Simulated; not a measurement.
# The substitutional impurity Ta_Ca in CaO (Fm-3m) at charge +1

Wanted: the geometry of Ta_Ca at charge +1 in CaO (Fm-3m), and the states that it brings. We take a cell of 54 host atoms with 1 Ca taken out and 1 Ta put in.

Calculated with an electronic-structure code; plane-wave PAW DFT, r2SCAN; relaxation and single points of a defect supercell at fixed charge in a uniform background.

## (1) Set-up

The cell holds 54 atoms: 26 Ca, 27 O and 1 Ta. Cell: a = 10.173 Å, b = 10.173 Å, c = 10.173 Å, α = 60.0°, β = 60.0°, γ = 60.0°. It derives from CaO (space group Fm-3m). Nearest the centre at fractional (0.667, 0.667, 0.333): Ta51 at 0.00 Å, O28 at 2.40 Å, O44 at 2.40 Å, O32 at 2.40 Å, O34 at 2.40 Å, O46 at 2.40 Å, O50 at 2.40 Å, Ca21 at 3.39 Å. The cell carries charge +1.

The host's dielectric constants go in as inputs: 3.85 for the electrons alone, 16.67 with the ions, computed on the host (DFPT, PBEsol, on the r2SCAN cell), and a cell off the functional's own equilibrium shifts the ionic part.

The cell's shortest repeat is 10.2 Å.

Spin is on, and the cell's moment is fixed at 2 μB.

## (2) Geometry, r2SCAN

Random displacements of about 0.05 Å break the site symmetry at the start, so that the relaxation can reach a distorted minimum if there is one. Forces are taken at one point at (¼, ¼, ¼). The cell holds 1 electron fewer than the neutral one, with a uniform background that keeps it neutral on the whole. The moment is locked at 2 μB to get this spin state; other moments, where tried, are runs of their own.

Input file qp1_M2.relax/input.yaml:

```yaml
crystal:
  lattice:
    - [0.0, 7.19307716, 7.19307716]
    - [7.19307716, 0.0, 7.19307716]
    - [7.19307716, 7.19307716, 0.0]
  atoms:
    - { symbol: Ca, position: [0.0, 0.0, 0.0] }
    - { symbol: O, position: [0.16666667, 0.16666667, 0.16666667] }
    - { symbol: Ca, position: [0.0, 0.0, 0.33333333] }
    - { symbol: O, position: [0.16666667, 0.16666667, 0.5] }
    - { symbol: Ca, position: [0.0, 0.0, 0.66666667] }
    - { symbol: O, position: [0.16666667, 0.16666667, 0.83333333] }
    - { symbol: Ca, position: [0.0, 0.33333333, 0.0] }
    - { symbol: O, position: [0.16666667, 0.5, 0.16666667] }
    - { symbol: Ca, position: [0.0, 0.33333333, 0.33333333] }
    - { symbol: O, position: [0.16666667, 0.5, 0.5] }
    - { symbol: Ca, position: [0.0, 0.33333333, 0.66666667] }
    - { symbol: O, position: [0.16666667, 0.5, 0.83333333] }
    - { symbol: Ca, position: [0.0, 0.66666667, 0.0] }
    - { symbol: O, position: [0.16666667, 0.83333333, 0.16666667] }
    - { symbol: Ca, position: [0.0, 0.66666667, 0.33333333] }
    - { symbol: O, position: [0.16666667, 0.83333333, 0.5] }
    - { symbol: Ca, position: [0.0, 0.66666667, 0.66666667] }
    - { symbol: O, position: [0.16666667, 0.83333333, 0.83333333] }
    - { symbol: Ca, position: [0.33333333, 0.0, 0.0] }
    - { symbol: O, position: [0.5, 0.16666667, 0.16666667] }
    - { symbol: Ca, position: [0.33333333, 0.0, 0.33333333] }
    - { symbol: O, position: [0.5, 0.16666667, 0.5] }
    - { symbol: Ca, position: [0.33333333, 0.0, 0.66666667] }
    - { symbol: O, position: [0.5, 0.16666667, 0.83333333] }
    - { symbol: Ca, position: [0.33333333, 0.33333333, 0.0] }
    - { symbol: O, position: [0.5, 0.5, 0.16666667] }
    - { symbol: Ca, position: [0.33333333, 0.33333333, 0.33333333] }
    - { symbol: O, position: [0.5, 0.5, 0.5] }
    - { symbol: Ca, position: [0.33333333, 0.33333333, 0.66666667] }
    - { symbol: O, position: [0.5, 0.5, 0.83333333] }
    - { symbol: Ca, position: [0.33333333, 0.66666667, 0.0] }
    - { symbol: O, position: [0.5, 0.83333333, 0.16666667] }
    - { symbol: Ca, position: [0.33333333, 0.66666667, 0.33333333] }
    - { symbol: O, position: [0.5, 0.83333333, 0.5] }
    - { symbol: Ca, position: [0.33333333, 0.66666667, 0.66666667] }
    - { symbol: O, position: [0.5, 0.83333333, 0.83333333] }
    - { symbol: Ca, position: [0.66666667, 0.0, 0.0] }
    - { symbol: O, position: [0.83333333, 0.16666667, 0.16666667] }
    - { symbol: Ca, position: [0.66666667, 0.0, 0.33333333] }
    - { symbol: O, position: [0.83333333, 0.16666667, 0.5] }
    - { symbol: Ca, position: [0.66666667, 0.0, 0.66666667] }
    - { symbol: O, position: [0.83333333, 0.16666667, 0.83333333] }
    - { symbol: Ca, position: [0.66666667, 0.33333333, 0.0] }
    - { symbol: O, position: [0.83333333, 0.5, 0.16666667] }
    - { symbol: Ca, position: [0.66666667, 0.33333333, 0.33333333] }
    - { symbol: O, position: [0.83333333, 0.5, 0.5] }
    - { symbol: Ca, position: [0.66666667, 0.33333333, 0.66666667] }
    - { symbol: O, position: [0.83333333, 0.5, 0.83333333] }
    - { symbol: Ca, position: [0.66666667, 0.66666667, 0.0] }
    - { symbol: O, position: [0.83333333, 0.83333333, 0.16666667] }
    - { symbol: Ta, position: [0.66666667, 0.66666667, 0.33333333] }
    - { symbol: O, position: [0.83333333, 0.83333333, 0.5] }
    - { symbol: Ca, position: [0.66666667, 0.66666667, 0.66666667] }
    - { symbol: O, position: [0.83333333, 0.83333333, 0.83333333] }
  host:
    repeats: [3, 3, 3]
    atoms:
      - { symbol: Ca, position: [0.0, 0.0, 0.0] }
      - { symbol: O, position: [0.5, 0.5, 0.5] }
total_charge: 1
basis:
  ecutwfc: 500
  xc_grid: 2
hamiltonian:
  xc: r2scan
  pseudopotentials: { kind: paw, paw: { folder: soft_1 } }
kpoints:
  mp_grid: { grid: [1, 1, 1], shift: [0.25, 0.25, 0.25] }
magnetization:
  spin_polarized: true
  initial_magnetization: 2
  spin_locking: { lock_magnetization: hard }
scf:
  occupations: { method: fixed }
  max_iter: 60
output:
  forces: true
  charged_corrections:
    epsilon: 3.85
    static_epsilon: 16.67
    defect_position: [0.666667, 0.666667, 0.333333]
relax:
  f_tol: 0.02
  max_steps: 80
  random_displacement: { amplitude: 0.05, seed: 5518 }
checkpoint:
  write: "../qp1_M2.relax.run"
  compress: false
  write_wavefunctions: true
  write_every: 100000
```

On the command line:

```
$ dft run input.yaml --threads 4 --pin off --max-ram 15073MiB --backend cpu --events-out ev --progress --plain --runs-dir out
```

Numbers of over 12 decimals in the logs are rounded to 6 here.

What it wrote:

```text
[... repeated set-up lines and file paths are left out, and long positions are rounded to six places ...]
Warning: This run holds its total moment fixed (magnetization.spin_locking.lock_magnetization: hard) and mixes its density by anderson or broyden (scf.mixing.algorithm, typed or taken by auto). [...]
Engine: dft, aarch64-unknown-linux-gnu
Pseudopotentials: kind: paw
Pseudopotential: Ca, paw, valence charge 10, recommended cutoff 500 eV (meta_gga), soft_1/Ca.paw
Pseudopotential: O, paw, valence charge 6, recommended cutoff 500 eV (meta_gga), soft_1/O.paw
Pseudopotential: Ta, paw, valence charge 13, recommended cutoff 500 eV (meta_gga), soft_1/Ta.paw
Functional definition: r2SCAN
  parameter k0 = 0.174
  parameter k1 = 0.065
  parameter a1 = 4.9479
  exchange = r2scan_x(k0 = k0, k1 = k1, a1 = a1)
  correlation = r2scan_c
Crystal: 54 atoms, lattice volume = 744.345 Å³
Basis set: ecut = 500 eV, 18883 PW (Γ), exchange–correlation on 150×150×150 points (8 copies of the dense FFT grid, shifted against one another)
Bands: 272, of which v1, the nominal top of the filled ones, is band 217 counted from 1 (216 counted from 0)
Symmetry: 1 space group operations
k-points: 1
Non-local potential: Ca, projectors of the file, l = 0: 3, l = 1: 2, l = 2: 2
Non-local potential: O, projectors of the file, l = 0: 2, l = 1: 2, l = 2: 1
Non-local potential: Ta, projectors of the file, l = 0: 3, l = 1: 2, l = 2: 2, l = 3: 1
PAW form: soft (Blöchl's): semilocal exchange-correlation on the pseudo side does not see the compensation charge
PAW frozen core: Ca, regenerated for the run's functional (the file was generated under x = pbe(κ = 0.804, μ = 0.219515), c = pbe(β = 0.066725))
PAW frozen core: O, regenerated for the run's functional (the file was generated under x = pbe(κ = 0.804, μ = 0.219515), c = pbe(β = 0.066725))
PAW frozen core: Ta, regenerated for the run's functional (the file was generated under x = pbe(κ = 0.804, μ = 0.219515), c = pbe(β = 0.066725))
PAW one-centre angular grid: Ca, 302 points (default); XC on 160 Gauss nodes
PAW one-centre angular grid: O, 302 points (default); XC on 160 Gauss nodes
PAW one-centre angular grid: Ta, 590 points (default); XC on 160 Gauss nodes
Initial density: superposition of atomic densities (chi_scale 0.1, normalization cell, long waves kept (reshape's long-wave potential 0.07 eV rms))
Starting moments: Σ|m| = 2 μB on 54 of 54 sites
Initial wavefunctions: pseudopotential atomic-orbital guess
Functional: x = r2scan, c = r2scan; τ floored in thin density (d = 2e-4 eV/Å³)
SCF iter   1: F=—  HF=-72775.825969 eV  |F-HF|=—  |Δ(HF+E_count)|=         —  Δρ=4.48e-2 (↑4.48e-2 ↓4.41e-2)  dr2=7.19e1  dr2_τ=4.27e-1  dr2_m=4.11e-2  M=2.000 μB ∫|m|=2.003 μB  β_m=1.20  ethr=3.10e-3  ⟨swp⟩=9.5  Hψ=2615  notcnv=0  defer=104
preconditioner: auto → Resta (q_TF=auto, 2.494 Å⁻¹)  ε∞=3.1  [insulator: Δε(μ)=0.048 eV  Ē_g=17.972 eV  n_scr=180 (ndim 8)  ℏωp=26.3 eV  f_vac=0.000  ε∞_Penn≈3.1]
spin=Collinear: Resta preconditioning applied to the charge; magnetization (m = ρ↑ − ρ↓) channel mixes plain (no charge-response kernel on spin).
SCF iter   2: F=—  HF=-72767.207887 eV  |F-HF|=—  |Δ(HF+E_count)|=    8.62e0  Δρ=2.14e-2 (↑2.14e-2 ↓2.07e-2)  dr2=1.23e1  dr2_τ=3.69e-1  dr2_m=3.12e-1  M=2.000 μB ∫|m|=2.105 μB  β_m=1.20  ethr=3.10e-3  ⟨swp⟩=6.0  Hψ=1151  notcnv=0  defer=101  κ⁻¹=1.0e0(r=1)
SCF iter   3: F=—  HF=-72767.386198 eV  |F-HF|=—  |Δ(HF+E_count)|=   1.78e-1  Δρ=1.31e-2 (↑1.30e-2 ↓1.31e-2)  dr2=5.29e0  dr2_τ=5.38e-2  dr2_m=1.13e-2  M=2.000 μB ∫|m|=2.185 μB  β_m=1.20  ethr=2.83e-3  ⟨swp⟩=3.5  Hψ=1007  notcnv=0  defer=102  κ⁻¹=4.4e-2(r=2)
SCF iter   4: F=—  HF=-72768.294394 eV  |F-HF|=—  |Δ(HF+E_count)|=   9.08e-1  Δρ=6.82e-3 (↑6.67e-3 ↓6.82e-3)  dr2=1.30e0  dr2_τ=1.78e-2  dr2_m=1.08e-2  M=2.000 μB ∫|m|=2.142 μB  β_m=1.20  ethr=1.22e-3  ⟨swp⟩=3.0  Hψ=925  notcnv=0  defer=103  κ⁻¹=1.6e-2(r=3)
SCF iter   5: F=—  HF=-72768.700651 eV  |F-HF|=—  |Δ(HF+E_count)|=   4.06e-1  Δρ=3.27e-3 (↑3.27e-3 ↓3.13e-3)  dr2=1.71e-1  dr2_τ=4.36e-3  dr2_m=1.82e-3  M=2.000 μB ∫|m|=2.141 μB  β_m=1.20  ethr=2.99e-4  ⟨swp⟩=3.5  Hψ=961  notcnv=0  defer=105  κ⁻¹=2.1e-3(r=4)
SCF iter   6: F=—  HF=-72768.739729 eV  |F-HF|=—  |Δ(HF+E_count)|=   3.91e-2  Δρ=2.21e-3 (↑2.21e-3 ↓1.97e-3)  dr2=6.99e-2  dr2_τ=1.56e-3  dr2_m=7.14e-4  M=2.000 μB ∫|m|=2.144 μB  β_m=1.20  ethr=3.95e-5  ⟨swp⟩=3.0  Hψ=858  notcnv=0  defer=106  κ⁻¹=5.7e-4(r=5)
SCF iter   7: F=—  HF=-72768.759130 eV  |F-HF|=—  |Δ(HF+E_count)|=   1.94e-2  Δρ=1.09e-3 (↑1.09e-3 ↓8.93e-4)  dr2=1.64e-2  dr2_τ=1.55e-4  dr2_m=1.94e-4  M=2.000 μB ∫|m|=2.146 μB  β_m=1.20  ethr=1.61e-5  ⟨swp⟩=3.5  Hψ=889  notcnv=0  defer=106  κ⁻¹=7.6e-5(r=6)
SCF iter   8: F=—  HF=-72768.761822 eV  |F-HF|=—  |Δ(HF+E_count)|=   2.69e-3  Δρ=7.49e-4 (↑7.49e-4 ↓6.53e-4)  dr2=8.40e-3  dr2_τ=5.48e-5  dr2_m=3.07e-5  M=2.000 μB ∫|m|=2.144 μB  β_m=1.20  ethr=3.78e-6  ⟨swp⟩=3.5  Hψ=955  notcnv=0  defer=106  κ⁻¹=2.2e-5(r=7)
SCF iter   9: F=—  HF=-72768.764385 eV  |F-HF|=—  |Δ(HF+E_count)|=   2.56e-3  Δρ=2.25e-4 (↑1.99e-4 ↓2.25e-4)  dr2=8.57e-4  dr2_τ=1.21e-5  dr2_m=2.64e-5  M=2.000 μB ∫|m|=2.144 μB  β_m=1.20  ethr=1.93e-6  ⟨swp⟩=3.0  Hψ=937  notcnv=0  defer=106  κ⁻¹=7.3e-6(r=8)
SCF iter  10: F=—  HF=-72768.764694 eV  |F-HF|=—  |Δ(HF+E_count)|=   3.10e-4  Δρ=1.89e-4 (↑1.89e-4 ↓1.21e-4)  dr2=2.85e-4  dr2_τ=7.00e-6  dr2_m=2.31e-5  M=2.000 μB ∫|m|=2.144 μB  β_m=1.20  ethr=1.97e-7  ⟨swp⟩=2.5  Hψ=884  notcnv=0  defer=106  κ⁻¹=1.5e-5(r=8)
SCF iter  11: F=—  HF=-72768.764846 eV  |F-HF|=—  |Δ(HF+E_count)|=   1.52e-4  Δρ=1.22e-4 (↑1.22e-4 ↓8.24e-5)  dr2=1.34e-4  dr2_τ=1.94e-6  dr2_m=5.76e-6  M=2.000 μB ∫|m|=2.144 μB  β_m=1.20  ethr=6.56e-8  ⟨swp⟩=3.0  Hψ=966  notcnv=0  defer=106  κ⁻¹=9.8e-6(r=8)
SCF iter  12: F=—  HF=-72768.764878 eV  |F-HF|=—  |Δ(HF+E_count)|=   3.16e-5  Δρ=6.84e-5 (↑6.84e-5 ↓5.85e-5)  dr2=5.39e-5  dr2_τ=9.83e-7  dr2_m=5.15e-7  M=2.000 μB ∫|m|=2.144 μB  β_m=1.20  ethr=3.10e-8  ⟨swp⟩=3.0  Hψ=965  notcnv=0  defer=106  κ⁻¹=6.1e-6(r=8)
SCF iter  13: F=—  HF=-72768.764908 eV  |F-HF|=—  |Δ(HF+E_count)|=   3.00e-5  Δρ=4.52e-5 (↑4.52e-5 ↓3.09e-5)  dr2=1.83e-5  dr2_τ=4.20e-7  dr2_m=1.11e-6  M=2.000 μB ∫|m|=2.144 μB  β_m=1.20  ethr=1.24e-8  ⟨swp⟩=2.5  Hψ=829  notcnv=0  defer=106  κ⁻¹=3.9e-5(r=8)
SCF iter  14: F=—  HF=-72768.764925 eV  |F-HF|=—  |Δ(HF+E_count)|=   1.71e-5  Δρ=3.71e-5 (↑3.71e-5 ↓1.87e-5)  dr2=1.03e-5  dr2_τ=2.05e-7  dr2_m=9.63e-7  M=2.000 μB ∫|m|=2.144 μB  β_m=1.20  ethr=2.30e-9  ⟨swp⟩=4.0  Hψ=1504  notcnv=0  κ⁻¹=2.0e-5(r=8)
[...]
relax step  10: F+E_penalty+E_count = -72770.58322908 eV  Δ(F+E_penalty+E_count) = -5.983e-4 eV  max|allowed force component| = 3.268e-2 eV/Å  Δτ_max = 0.0071 Å  (11 SCF iters, accepted)
SCF iter   1: F=—  HF=-72770.581678 eV  |F-HF|=—  |Δ(HF+E_count)|=         —  Δρ=9.41e-5 (↑9.41e-5 ↓7.89e-5)  dr2=1.89e-4  dr2_τ=4.35e-4  dr2_m=6.42e-6  M=2.000 μB ∫|m|=2.121 μB  β_m=1.20  ethr=3.67e-7  ⟨swp⟩=5.0  Hψ=1134  notcnv=0  defer=106
SCF iter   2: F=—  HF=-72770.582055 eV  |F-HF|=—  |Δ(HF+E_count)|=   3.77e-4  Δρ=5.12e-5 (↑5.02e-5 ↓5.12e-5)  dr2=7.05e-5  dr2_τ=1.20e-6  dr2_m=9.95e-8  M=2.000 μB ∫|m|=2.121 μB  β_m=1.20  ethr=4.36e-8  ⟨swp⟩=2.0  Hψ=1016  notcnv=0  defer=106  κ⁻¹=1.0e0(r=1)
SCF iter   3: F=—  HF=-72770.583503 eV  |F-HF|=—  |Δ(HF+E_count)|=   1.45e-3  Δρ=2.77e-5 (↑2.77e-5 ↓2.77e-5)  dr2=1.72e-5  dr2_τ=3.53e-7  dr2_m=4.39e-8  M=2.000 μB ∫|m|=2.121 μB  β_m=1.20  ethr=1.62e-8  ⟨swp⟩=2.0  Hψ=738  notcnv=0  defer=96  κ⁻¹=4.5e-2(r=2)
SCF iter   4: F=—  HF=-72770.583502 eV  |F-HF|=—  |Δ(HF+E_count)|=   7.58e-7  Δρ=1.23e-5 (↑1.21e-5 ↓1.23e-5)  dr2=2.80e-6  dr2_τ=7.88e-8  dr2_m=9.20e-9  M=2.000 μB ∫|m|=2.121 μB  β_m=1.20  ethr=3.95e-9  ⟨swp⟩=2.0  Hψ=813  notcnv=0  defer=96  κ⁻¹=2.6e-3(r=3)
SCF iter   5: F=—  HF=-72770.583502 eV  |F-HF|=—  |Δ(HF+E_count)|=   3.89e-7  Δρ=5.30e-6 (↑5.30e-6 ↓4.96e-6)  dr2=5.03e-7  dr2_τ=1.76e-8  dr2_m=6.93e-9  M=2.000 μB ∫|m|=2.121 μB  β_m=1.20  ethr=6.45e-10  ⟨swp⟩=2.0  Hψ=809  notcnv=0  defer=96  κ⁻¹=5.4e-4(r=4)
SCF iter   6: F=—  HF=-72770.583502 eV  |F-HF|=—  |Δ(HF+E_count)|=   5.77e-8  Δρ=3.07e-6 (↑2.93e-6 ↓3.07e-6)  dr2=1.89e-7  dr2_τ=5.35e-9  dr2_m=9.97e-10  M=2.000 μB ∫|m|=2.121 μB  β_m=1.20  ethr=1.16e-10  ⟨swp⟩=2.0  Hψ=760  notcnv=0  defer=96  κ⁻¹=1.5e-4(r=5)
SCF iter   7: F=-72770.583502 eV  HF=-72770.583502 eV  |F-HF|=1.24e-9  |Δ(HF+E_count)|=   3.96e-8  Δρ=9.93e-7 (↑9.93e-7 ↓9.28e-7)  dr2=2.40e-8  dr2_τ=7.62e-10  dr2_m=5.62e-10  M=2.000 μB ∫|m|=2.121 μB  ethr=2.30e-11  ⟨swp⟩=3.5  Hψ=1422  notcnv=0
SCF 11 converged in 7 iterations: F = -72770.583502 eV  dr2 = 2.40e-8
relax step  11: F+E_penalty+E_count = -72770.58350231 eV  Δ(F+E_penalty+E_count) = -2.732e-4 eV  max|allowed force component| = 8.227e-3 eV/Å  Δτ_max = 0.0019 Å  (7 SCF iters, accepted)
NSCF: frozen V_eff on 1 k-points
the band table was solved once a step of the walk had ended and its energy, with any forces and stress, was formed, with the checks that follow a solve (2516 applications of the Hamiltonian). They found nothing against the state; [...]
iter 1 solved again at ethr=5.63e-12 eV; its pass at ethr=3.10e-3 eV (dr2=2.44e-8 eV) is discarded
SCF iter   1: F=—  HF=-72770.583502 eV  |F-HF|=—  |Δ(HF+E_count)|=         —  Δρ=9.93e-7 (↑9.93e-7 ↓9.28e-7)  dr2=2.40e-8  dr2_τ=7.62e-10  dr2_m=5.62e-10  M=2.000 μB ∫|m|=2.121 μB  β_m=1.20  ethr=5.63e-12  ⟨swp⟩=1.0  Hψ=1510  notcnv=0
SCF iter   2: F=-72770.583502 eV  HF=-72770.583502 eV  |F-HF|=1.54e-9  |Δ(HF+E_count)|=   2.21e-9  Δρ=6.81e-7 (↑6.58e-7 ↓6.81e-7)  dr2=1.15e-8  dr2_τ=2.65e-10  dr2_m=2.15e-11  M=2.000 μB ∫|m|=2.121 μB  ethr=5.54e-12  ⟨swp⟩=3.0  Hψ=990  notcnv=0
SCF 12 converged in 2 iterations: F = -72770.583502 eV  dr2 = 1.15e-8
NSCF: frozen V_eff on 1 k-points
the band table was solved once a step of the walk had ended and its energy, with any forces and stress, was formed, with the checks that follow a solve (1749 applications of the Hamiltonian). They found nothing against the state; [...]
SCF converged after 2 iterations
Stability not checked: this state was not tested for a lower state beside it, because the mixer in use, unlike msr1, does not test its closes by its own steps (another_mixer; see scf.mixing.algorithm and scf.lower_state_search)
Magnetization: 2.0000 μB (218.0000 up, 216.0000 down)
Absolute magnetization: 2.1361 μB (∫|ρ↑−ρ↓|, with the PAW one-centre terms)
Spin contamination: 0.0079 ħ² per cell (⟨S²⟩ above its minimum at these occupations)
Per-site moments (μB) at R_I (Å): [(0.00870855, 0.989387), (0.000506009, 0.986732), (0.00094534, 0.989014), [... 51 left out ...]
Free energy (F): -72770.583502 eV
Harris-Foulkes:  -72770.583502 eV  (|F-HF|=1.54e-9)
Internal energy: -72770.583502 eV  (E = F + TS)
E sigma→0 (E₀):  -72770.583502 eV
Fermi energy:    11.114720 (↑ 11.114720, ↓ 7.528828) eV
--- Per-component energies (eV) ---
  E_band       = -3111.146656
  E_kinetic    = 11640.075366
  E_local      = -24234.045288  (includes V_loc(G=0)·N_el)
  E_nonlocal   = 3712.010536
  E_hartree    = 8089.217359
  E_xc         = -5570.456776
  E_vxc        = -7757.881598  (∫ρ·V_xc dr)
  E_paw        = -35425.934711  (= ΣΔE_a)
  E_vpaw       = -3123.802635  (= ΣTr[D̂ρ^β])
  E_aug_tail   = 0.007330  (compensation charges beyond the density's cutoff)
  E_vtau       = 474.053821  (kinetic-family band-sum trace: ∫τ·v_τ [+ j·A + Jᵃ·Aᵃ] dr)
  E_ewald      = -30974.101066
  E_core_change = -7.356252  (= ΣΔE_core)
  E_smearing   = -0.000000  (= −TS)
  E_closure    = -0.000000  (closes the sum)
  E_deformation_potential = 19.394106  (in the stress; not in F)
  Σ components = -72770.583502   (vs F -72770.583502, Δ=0.00e0)
--- Forces (eV/Å), atoms counted from 1 ---
  atom   1  Ca     0.00133136     0.00012707    -0.00047444
  atom   2  O      0.00006710    -0.00000653     0.00061151
  [... 25 atoms left out ...]
  atom  28  O      0.00092114    -0.00041494    -0.00028810
  [... 3 atoms left out ...]
  atom  32  O      0.00120728    -0.00895245    -0.00066993
  atom  33  Ca     0.00086685    -0.00514832     0.00577894
  atom  34  O      0.00310636    -0.00000745     0.00005010
  atom  35  Ca     0.00177241    -0.00158289    -0.00148154
  [... 8 atoms left out ...]
  atom  44  O     -0.00132030    -0.00198312     0.00021297
  atom  45  Ca    -0.00120893     0.00029444     0.00299286
  atom  46  O      0.00231279     0.00711383     0.00006190
  [... 3 atoms left out ...]
  atom  50  O      0.00069207    -0.00124951     0.00016031
  atom  51  Ta    -0.00049320    -0.00330469     0.00107485
  [... 3 atoms left out ...]
  max |Σ_I F_I| component: 5.79e-2 eV/Å
--- Charged-cell corrections in eV (Makov–Payne, q = +1.000 e, ε = 16.670) ---
  F (periodic)     = -72770.583502  (uncorrected; the corrections below are reported, never added to it)
  E_corr1          = +0.137647  (monopole, q²α_M/2εL)
  F Makov-Payne    = -72770.445855  (F + E_corr1; no measured alignment; for a localised charge, not one spread in a band: unchecked)
  no potential alignment in this run, which stands beside a crystal: run the host's input off dft write-host-input, and read the two finished runs by dft place-levels (neither reads a slab, a wire or a sheet, whose cell leaves a vacuum)
--- Band table (eV) ---
  k-point 0 ↑: bands = ["-60.1587", "-31.5625", "-31.5386", "-31.5371", [... 264 left out ...] "15.8954", "15.9775", "16.0020", "16.0256"]
  k-point 0 ↓: bands = ["-59.5679", "-31.5555", "-31.5316", "-31.5302", [... 264 left out ...] "15.9343", "16.0125", "16.0296", "16.0454"]
--- Relaxed structure (11 steps of the walk, 8 accepted, 0 SCFs on fresh bases) ---
  F+E_penalty+E_count = -72770.58350231 eV   max|allowed force component| = 8.227e-3 eV/Å
  atoms:
    - { symbol: Ca, position: [-0.001181, 8.20376780129924e-5, 0.000607] }
    - { symbol: O, position: [0.166126, 0.167351, 0.165930] }
    [... 25 atoms left out ...]
    - { symbol: O, position: [0.506676, 0.507873, 0.492531] }
    [... 3 atoms left out ...]
    - { symbol: O, position: [0.515868, 0.817255, 0.183537] }
    - { symbol: Ca, position: [0.333805, 0.666124, 0.334625] }
    - { symbol: O, position: [0.516110, 0.817682, 0.483356] }
    - { symbol: Ca, position: [0.334025, 0.666181, 0.665541] }
    [... 8 atoms left out ...]
    - { symbol: O, position: [0.816170, 0.516966, 0.183477] }
    - { symbol: Ca, position: [0.664946, 0.335040, 0.334548] }
    - { symbol: O, position: [0.816470, 0.517341, 0.483293] }
    [... 3 atoms left out ...]
    - { symbol: O, position: [0.825603, 0.826766, 0.174285] }
    - { symbol: Ta, position: [0.666150, 0.667305, 0.333411] }
    [... 3 atoms left out ...]
```

The job ended after 7.3 min (4 threads of Arm Neoverse V2, shared host; peak memory 3.2 GiB; 29 min of CPU time).

[end of part 1 of 2]

[Logs are printed without paths, hosts, clocks, repeated set-up lines and the standing remarks that a program may print on its own settings, such as how far it seeks lower states.]

[Hosts, paths, dates, database ids (printed as entryN), source tags and the programs' standing remarks are cut or masked in the printed files.]

[A defect's name tells the site on which it was built; relaxed atoms can leave that site.]

[For some hosts the program warned that the k-mesh of the response run may be too coarse for force constants and the static dielectric constant; such warnings are not shown here.]
